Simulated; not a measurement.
# Calculated records

## SrZrO3: spectral function in the small cell's zone

The structure is orthorhombic, space group Cmcm (No. 63). The conventional cell has a = 8.270 Å, b = 8.273 Å, c = 8.259 Å, α = 90.00°, β = 90.00°, γ = 90.00°. Nearest to Zr lie 6 O at 2.07 to 2.10 Å. Sr has 12 O at 2.76 to 3.34 Å nearest. Nearest to Sr lie 12 O at 2.62 to 3.19 Å. O has 2 Zr at 2.10 Å and 4 Sr at 2.62 to 3.34 Å nearest. Nearest to O lie 2 Zr at 2.07 Å and 4 Sr at 2.81 to 3.04 Å. O has 2 Zr at 2.09 Å and 4 Sr at 2.66 to 3.19 Å nearest. Farther neighbours and most contacts between anions are not listed.

* method: DFT, LDA, plane-wave PAW, default files, scalar-relativistic (and 1 further level or step)
* program: unnamed code
* settings of one run: cutoff 420 eV, 4×4×4 k-mesh, Fermi-Dirac occupations, smearing width 0.02 eV, photon energies (21.2, 100, 600, 1486.7, 8047.8) eV, gaussian fwhm 0.3 eV, lorentzian fwhm at zero 0.1 eV, lorentzian slope 0.03 eV per eV, sample temperature 300 K, light unpolarised, analyser angle 90 deg from the beam (unpolarised) or the polarisation (linear), emission gaussian fwhm 0.2 eV, DOS k mesh 6×6×6, DOS method tetrahedron, spectral half width 0.1 eV, supercell matrix ([0, -1, 0], [1, 0, 0], [1, 1, 2]), primitive lattice ([4.135, 4.1366, 0.0], [-4.135, 4.1366, 0.0], [0.0, -4.1366, 4.1293]) Å, paw
* cost: 2 runs, 66 s in all on 4 threads of Intel Xeon Platinum 8488C (Sapphire Rapids), shared host (the runs of this entry)
* notes: At 1486.7 eV the valence spectrum has its highest listed peaks within 13 eV at 0.7 eV (O 2p), 2.4 eV (Zr 4d) and 3.4 eV (Zr 4d), and the deeper Zr 4p line at 25.0 eV is higher still (without the spin–orbit splitting that a measurement shows). Semilocal Kohn–Sham gaps are too small.
* least gap of the main run, on its meshes and path: 3.43 eV
* valence top among the solved points: -0.01 eV, weight 0.95 at (0.00, 0.00, 0.00) of the small cell's zone
* conduction bottom among the solved points: 3.44 eV, weight 0.98 at (0.00, 0.00, 0.00) of the small cell's zone
* weight of the stored levels near the edges (6 eV each way at most) held by levels of under half a state: 10 %, in 13.5 levels a point
* strongest listed peak within 13 eV of the zero, at 1486.7 eV: 3.4 eV binding, mostly Zr 4d
* strongest listed peak within 13 eV of the zero, at 21.2 eV: 0.7 eV binding, mostly O 2p
* Zr 4d centre of the filled part: -5.29 eV (2.4 states an atom)

In SrZrO3, 78 % of the unfolded weight of the stored levels near the edges (6 eV each way at most) lies in levels of weight 0.8 or more, which follow one band of the small cell, and 10 % in levels under 0.5 (counting the strongest levels, 40 or so a point); close or degenerate levels can share a band's weight without a visible splitting, and the cell has a gap of 3.43 eV. At 21.2 eV the valence spectrum has its highest listed peaks within 10.8 eV at 0.7 eV (O 2p), 2.1 eV (O 2p) and 3.4 eV (O 2p).

[Hosts, paths, dates, database ids (printed as entryN), source tags and the programs' standing remarks are cut or masked in the printed files.]

[Maps of the electrostatic potential energy from the program leave out the sawtooth potential of an applied field or a dipole correction, so their vacuum need not be flat; work functions include it.]
